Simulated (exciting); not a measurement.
# Electron–core-hole interaction in the S K spectrum of SiS2, part 2 of 2

Aim: the S K absorption edge of SiS2 with the electron–hole interaction treated explicitly, and what each term of the kernel does.

exciting sodium; X-ray absorption, core-level Bethe-Salpeter equation, exchange and statically screened direct term, Tamm-Dancoff, all-electron LAPW+lo LDA.

So far. Step 5 (Independent particles): Maxima (height): 1.5 eV (0.44), 3.4 eV (0.33), 5.2 eV (0.33), 7.6 eV (0.34) and 12.2 eV (0.27); 2 lower ones aren't listed. The spectrum differs from the singlet run by 66 % r.m.s. Moving the earlier curve by +2.2 eV leaves 34 %. The highest maximum lies at 1.5 eV (0.44), against -0.8 eV (1.00). Step 6 (Exchange alone): Maxima (height): 1.5 eV (0.44), 3.4 eV (0.33), 5.2 eV (0.33), 7.6 eV (0.34) and 12.2 eV (0.27); 2 lower ones aren't listed.

**7. Broadening (continued)**

Against the singlet run the r.m.s. difference is 31 %. The highest maximum lies at -0.5 eV (0.46), against -0.8 eV (1.00). Only the width of each line changes; the area stays. A table step wider than the lines misses their tops.

```tsv
E (eV)	first run	this run
-11.0	0.00	0.01
-10.0	0.01	0.01
-9.0	0.01	0.02
-8.0	0.01	0.02
-7.0	0.01	0.03
-6.0	0.01	0.04
-5.0	0.02	0.05
-4.0	0.03	0.08
-3.0	0.05	0.13
-2.0	0.14	0.24
-1.0	0.81	0.42
0.0	0.53	0.44
1.0	0.39	0.37
2.0	0.31	0.32
3.0	0.30	0.29
4.0	0.30	0.29
5.0	0.31	0.29
6.0	0.31	0.27
7.0	0.27	0.25
8.0	0.21	0.22
9.0	0.19	0.20
10.0	0.19	0.19
11.0	0.20	0.19
12.0	0.20	0.18
13.0	0.18	0.17
14.0	0.17	0.17
15.0	0.17	0.16
```

**8. Another input**

In this try the input is made faulty on purpose, to show what that does.

Contents of input.xml:

```
<input>
  <title>SiS2</title>
  <structure speciespath="." autormt="false" epslat="1.0e-5">
    <crystal>
      <basevect>-5.1211577968 5.1211577968 8.2373161757</basevect>
      <basevect>5.1211577968 -5.1211577968 8.2373161757</basevect>
      <basevect>5.1211577968 5.1211577968 -8.2373161757</basevect>
    </crystal>
    <species speciesfile="S.xml" rmt="1.666">
      <atom coord="0.1022000000 0.6250000000 0.9772000000"/>
      <atom coord="0.8750000000 0.8978000000 0.5228000000"/>
      <atom coord="0.6478000000 0.1250000000 0.0228000000"/>
      <atom coord="0.3750000000 0.3522000000 0.4772000000"/>
    </species>
    <species speciesfile="Si.xml" rmt="2.240">
      <atom coord="0.7500000000 0.2500000000 0.5000000000"/>
      <atom coord="0.0000000000 0.0000000000 0.0000000000"/>
    </species>
  </structure>
  <groundstate do="skip" xctype="LDA_PW" ngridk="3 3 4" rgkmax="7" gmaxvr="14" nempty="8" swidth="0.001" maxscl="100" epsengy="1e-5"/>
  <xs xstype="BSE" ngridk="3 3 3" ngridq="3 3 3" vkloff="0.097 0.273 0.493" rgkmax="7" nempty="47" gqmax="3" lmaxapwwf="5" lmaxemat="2" broad="0.01654" tevout="true">
    <energywindow intv="87.470 89.087" points="439"/>
    <screening screentype="full" nempty="3"/>
    <BSE xas="true" xasspecies="1" xasatom="1" xasedge="K" bsetype="singlet" nstlxas="1 43"/>
    <qpointset>
      <qpoint>0 0 0</qpoint>
    </qpointset>
    <plan>
      <doonly task="scrgeneigvec"/>
      <doonly task="scrwritepmat"/>
      <doonly task="screen"/>
      <doonly task="scrcoulint"/>
    </plan>
  </xs>
</input>
```

Contents of input.xml for the last start (plan only):

```
  <plan>
    <doonly task="bse"/>
  </plan>
```

Command:

```
> OMP_NUM_THREADS=1 mpirun -n 2 exciting
> OMP_NUM_THREADS=2 exciting
```

Numbers of over 12 decimals in the logs are rounded to 6 here.

The log of the run:

```text
| EXCITING SODIUM started for task scrgeneigvec ( 401)                         =
One-shot GS runs for BSE calculations
One-shot GS runs for k+qmt/2 grids
Info(xsgeneigvec): Generating eigenvectors for Q-point      1
Using screening GS parameters.
Info(xsgeneigvec): Generation of eigenvectors finished
| EXCITING SODIUM started for task scrwritepmat ( 420)                         =
Info(writepmatxs): Momentum matrix elements finished
Info(scrwritepmat): Momentum matrix elements for screening finished
| EXCITING SODIUM started for task screen ( 430)                               =
[...]
Info(setup_bse_block): Setting up RR part of hamiltonian
Info(setup_bse_block): Singlet spin state
Info(bse): Diagonalizing RR Hamiltonian (TDA)
Info(bse): Invoking Lapack routine ZHEEVR
      2322 eigen solutions found in the interval:
         i1=       1 i2=    2322
Info(bse): Writing excition energies and oscillator strengths to text file.
Info(makespectrum_dist): Making spectrum using formula for coupling with time reversed AR basis.
Info(makespectrum_dist): Using formalism for vanishing momentum transfer.
Info(writederived): Writing quantities derived from the macroscopic dielectric function.
Info(bselauncher): Spectrum finished for iqmt=  1
Info(bselauncher): All done for BSE type singlet
```

It took 11 min on 2 MPI ranks of Arm Neoverse V1, shared host.

The input has a fault: far too few empty states in the screening. The spectrum differs from the singlet run by 83 % r.m.s. Moving the earlier curve by -1.8 eV leaves 27 %. The highest maximum lies at -2.5 eV (1.36), against -0.8 eV (1.00). The first bright state moves from -0.81 to -2.55 eV. Too few states underscreen, so the attraction is too strong.

```tsv
E (eV)	first run	this run
-6.0	0.01	0.03
-5.0	0.02	0.05
-4.0	0.03	0.13
-3.0	0.05	0.63
-2.0	0.14	0.70
-1.0	0.81	0.41
0.0	0.53	0.36
1.0	0.39	0.23
2.0	0.31	0.24
3.0	0.30	0.26
4.0	0.30	0.30
5.0	0.31	0.26
6.0	0.31	0.22
7.0	0.27	0.19
8.0	0.21	0.16
9.0	0.19	0.14
10.0	0.19	0.14
11.0	0.20	0.17
12.0	0.20	0.15
13.0	0.18	0.14
14.0	0.17	0.13
15.0	0.17	0.13
```

**9. The levels of theory side by side**

```tsv
level	curve passes 0.15 (eV)	highest maximum (eV)	its height
IP	0.3	1.5	0.44
RPA	0.3	1.5	0.44
singlet	-1.9	-0.8	1.00
```

```tsv
E (eV)	IP	RPA	singlet
-4.0	0.01	0.01	0.03
-3.0	0.01	0.01	0.05
-2.0	0.02	0.02	0.14
-1.0	0.04	0.04	0.81
0.0	0.10	0.10	0.53
1.0	0.39	0.39	0.39
2.0	0.38	0.38	0.31
3.0	0.32	0.32	0.30
4.0	0.29	0.29	0.30
5.0	0.32	0.32	0.31
6.0	0.31	0.31	0.31
7.0	0.34	0.34	0.27
8.0	0.32	0.32	0.21
9.0	0.28	0.28	0.19
10.0	0.25	0.25	0.19
11.0	0.23	0.23	0.20
12.0	0.27	0.27	0.20
13.0	0.26	0.26	0.18
14.0	0.25	0.25	0.17
15.0	0.25	0.25	0.17
```

**10. What came out**

| Quantity | Value |
| --- | --- |
| absorber and edge | S K, atom 1 |
| surroundings | 2 Si at 2.13 Å (bent, 109°, site symmetry 2) |
| first bright state | -0.81 eV from the Kohn–Sham onset, on this mesh |
| highest maximum | -0.8 eV |
| cost of the BSE run | 33 min on 2 MPI ranks of Arm Neoverse V1, shared host; the last task ran on as many threads |

**Reading.** Is a core exciton bound? Yes on this mesh: the first bright state (over 5 % of the brightest) lies at -0.81 eV from the Kohn–Sham onset and at -1.08 eV from the lowest bare transition of its own mesh. Changing the half width (eV) from 0.45 to 1.35 alters the spectrum by 31 % r.m.s. Exchange alone changes the independent-particle spectrum by 0.1 % r.m.s. With 27 k points the binding energies are rough, and fine structure above the first lines is partly noise of the mesh. Exchange and the short-range direct term aren't converged in the kernel cutoff. The zero comes from the unshifted 3×3×4 ground-state mesh; it is exact only where the band minimum lies on that mesh. The Kohn–Sham onset, 2392 eV, is no photon energy (tabulated edge of the element: 2472 eV): the scale needs a rigid shift. Bands and screening come from semilocal DFT, whose small gap overscreens. Vibrations and energy-dependent lifetimes are left out. The structure is a published determination, not relaxed.

[Banner, clock and machine lines of the logs are left out without a mark of their own.]

[Logs are printed without paths, hosts, clocks, repeated set-up lines and the standing remarks that a program may print on its own settings, such as how far it seeks lower states.]

[Hosts, paths, dates, database ids (printed as entryN), source tags and the programs' standing remarks are cut or masked in the printed files.]
